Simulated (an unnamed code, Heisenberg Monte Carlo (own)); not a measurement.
# VF3: the spin model worked by hand

Given the computed couplings of VF3, work out by hand what they imply, and check the program's own numbers.

Calculated with the unnamed code; PBEsol with U = 3.2 eV on V d; plane-wave spin-polarised DFT, collinear, default PAW files, exchange couplings from one run's states.

In doubt: couplings from runs with rigid moments are approximate, which bears on exchange couplings and what follows from them.

## 1. The starting structure

Symmetry: C2/c, No. 15, monoclinic system. Conventional cell: a = 8.988 Å, b = 5.201 Å, c = 5.500 Å, α = 90.00°, β = 123.67°, γ = 90.00°. V has 6 F at 1.97 to 1.98 Å nearest. Nearest to F lie 2 V at 1.97 to 1.98 Å. F has 2 V at 1.98 Å nearest. Farther neighbours and most contacts between anions are not listed.

As a file:

```cif
data_structure
_symmetry_space_group_name_H-M 'P 1'
_symmetry_Int_Tables_number 1
_cell_length_a 5.1924
_cell_length_b 5.1924
_cell_length_c 5.4995
_cell_angle_alpha 118.679
_cell_angle_beta 118.679
_cell_angle_gamma 60.113
_cell_volume 106.98
loop_
_atom_site_label
_atom_site_type_symbol
_atom_site_fract_x
_atom_site_fract_y
_atom_site_fract_z
_atom_site_occupancy
V1 V 0.00000 0.50000 0.50000 1
V2 V 0.50000 0.00000 0.00000 1
F3 F 0.63946 0.74138 0.23941 1
F4 F 0.12627 0.87373 0.75000 1
F5 F 0.25862 0.36054 0.26059 1
F6 F 0.36054 0.25862 0.76058 1
F7 F 0.87373 0.12627 0.25000 1
F8 F 0.74138 0.63946 0.73942 1
```

## 2. Given

input.yaml reads:

```yaml
crystal:
  lattice:
    - [4.4941832186, -2.6006144882, 0.0]
    - [4.4941832186, 2.6006144882, 0.0]
    - [-3.0492786242, 0.0, 4.576726552]
  atoms:
    - { symbol: V, position: [0.0, 0.5, 0.5], spin: 1.6 }
    - { symbol: V, position: [0.5, 0.0, 0.0], spin: 1.6 }
    - { symbol: F, position: [0.639458, 0.741376, 0.239415] }
    - { symbol: F, position: [0.126274, 0.873726, 0.75] }
    - { symbol: F, position: [0.258624, 0.360542, 0.260585] }
    - { symbol: F, position: [0.360542, 0.258624, 0.760585] }
    - { symbol: F, position: [0.873726, 0.126274, 0.25] }
    - { symbol: F, position: [0.741376, 0.639458, 0.739415] }
magnetization:
  spin_polarized: true
kpoints:
  mp_grid: { grid: [6, 6, 6] }
  band_path:
    path:
      - [0.0, 0.0, 0.0]
      - [-0.3708724346, 0.3708724346, 0.0]
      - [-0.6291275654, -0.3708724346, 0.0]
      - [-0.5, -0.5, 0.0]
      - [0.0, 0.0, 0.0]
      - [-0.5, -0.5, 0.5]
      - [-0.7386639406, -0.2613360594, 0.5]
    npoints: 11
hamiltonian:
  xc: pbesol
  hubbard:
    sites: [{ species: V, l: d, u_eff: 3.2, starting_ns: occupation_matrices }]
    projectors: ortho-atomic
scf:
  occupations: { method: fermi_dirac, width: 0.1 }
  lower_state_search: "off"
output:
  write_bands: true
  eigenstates:
    nscf_kmesh: { grid: [6, 6, 6] }
    top_band: c68
    exchange_couplings: { magnetic: [{ species: V }] }
checkpoint:
  read: ground.run
```

The run is started by

```console
$ dft run input.yaml --threads 4 --pin off --max-ram 8192MiB --backend cpu --events-out ev --progress --plain --runs-dir out
```

Numbers of over 12 decimals in the logs are rounded to 6 here.

Log:

```text
[...]
k-point 0 ↑: bands = [... 30 lower, 0.9933, 1.0121, 2.2381, 2.2488, 3.6906, 3.7743, 5.2622, 6.1931, ... 6 higher]
  k-point 1 ↑: bands = [... 30 lower, 1.0123, 1.0137, 2.4681, 2.4809, 3.6682, 3.7429, 5.3409, 6.1339, ... 6 higher]
  k-point 2 ↑: bands = [... 30 lower, 0.9468, 0.9804, 2.8967, 2.9165, 3.5518, 3.6059, 5.5279, 5.9720, ... 6 higher]
  k-point 67 ↓: bands = [... 30 lower, 0.9868, 0.9868, 7.0282, 7.0282, 8.2010, 8.2010, 8.2090, 8.2090, ... 6 higher]
Occupation matrices written to <dir>
[key lines of the parts left out:]
SCF converged after 11 iterations
Magnetization: 4.0000 μB (36.0000 up, 32.0000 down)
Free energy (F): -10575.553647 eV
Fermi energy:    4.563177 eV
```

The job ended after 8.2 min (4 threads of Arm Neoverse V1, shared host; peak memory 1.6 GiB; 33 min of CPU time).

This run about the ferromagnetic state, at constrained moments, gave the couplings below. The convention is E = −Σ J_ij e_i·e_j over ordered pairs of unit vectors, so every pair counts twice and J > 0 favours parallel moments. The V atoms that carry the moments see the same couplings, so one of them stands for all; s is +1 for neighbours whose moment is parallel in this state and −1 for opposed ones.

| distance (Å) | neighbours z | s | J (meV) |
| --- | --- | --- | --- |
| 3.75 | 2 | +1 | 0.979 |
| 3.78 | 4 | +1 | 0.821 |

Shells beyond 3.78 Å are left out: from this cut on the running sum stays, over the next shells, within 2.5 % of the sum out to 11.8 Å, so closeness to the program's value is partly built in; the exercise shows the formula.

## 3. The molecular field

In mean field each spin sees h = 2 J₀ m along its own direction, with J₀ = Σ z s J (the 2 comes from counting each pair twice). For classical unit spins m = coth x − 1/x with x = h/k_BT, which is x/3 for small x, so order sets in at k_BT = 2 J₀/3.

| distance (Å) | z × s × J | term (meV) | running J₀ (meV) | 2 J₀/3k_B (K) |
| --- | --- | --- | --- | --- |
| 3.75 | 2 × (+1) × (0.979) | 1.96 | 1.96 | 15.1 |
| 3.78 | 4 × (+1) × (0.821) | 3.28 | 5.24 | 40.6 |

With k_B = 0.08617 meV/K: T = 2 × 5.242 / (3 × 0.08617) = 40.6 K. The program, summing all shells, gives 41.0 K.

## 4. Energies of other orders

The energy of a collinear order is −Σ z s J a spin, with the signs s of that order. Summed by program over every pair out to 11.8 Å, against the free energies of self-consistent runs at a smearing of 0.1 eV (meV a magnetic atom, above «ferro ++»; q in fractions of the reciprocal vectors of the smallest cell):

| typed order | from the couplings | self-consistent | largest moment (μB) |
| --- | --- | --- | --- |
| antiferro q=(1/2,1/2,1/2) +−+− | 5.40 | 3.88 | 1.55 |
| antiferro q=(0,1/2,1/2) +−−+ | 7.15 | 4.90 | 1.55 |
| antiferro +− | 10.5 | 6.74 | 1.54 |

## 5. Outcome

```
J₀ from the table                     : 5.24 meV
mean-field temperature by hand        : 40.6 K
mean-field temperature of the program : 41.0 K
```

In words: The table gives J₀ = 5.24 meV and a mean-field temperature of 40.6 K, 1.1 % from the program's value. Summed by distance, the neighbours at 3.78 Å support the order most, with 3.28 meV. The couplings miss the energies of the other orders by up to 56 %; leaving out the last 1 Å of pairs moves the sums by under 0.01 meV. Fluctuations lower the estimate: 27.5 K by Tyablikov, 28.4 K by Monte Carlo (own code), smoothed heat-capacity peak and 31.4 K by its susceptibility peak, against 41.0 K in mean field.

To bear in mind: Couplings at another state differ pair by pair by 33 % of their summed size (both at constrained moments), so a Heisenberg model is only rough here. In sibling runs with other settings (the kind of rotation and doping; 1 of 3 at rigid moments) the mean-field temperature, where this order stays the lowest by its couplings, runs from 30.0 to 106 K. This exercise is set only for crystals whose listed pairs give the program's mean-field value within 4 %, so that agreement is no test of the method. Temperatures are for classical spins of fixed length. The cell is a computed entry of a database, at its computed volume; whether it is the phase that this substance takes at low temperature was not checked, so the results belong to this structure alone. The program's own search for lower states was off in the run that this rests on.

[Logs and program files are shortened in this print: banners, set-up blocks, solver, clock and traceback lines can be left out without a mark of their own.]

[Logs are printed without paths, hosts, clocks, repeated set-up lines and the standing remarks that a program may print on its own settings, such as how far it seeks lower states.]

[Hosts, paths, dates, database ids (printed as entryN), source tags and the programs' standing remarks are cut or masked in the printed files.]

[Where a cell is said to come from a database of computed structures, the database is the Materials Project.]
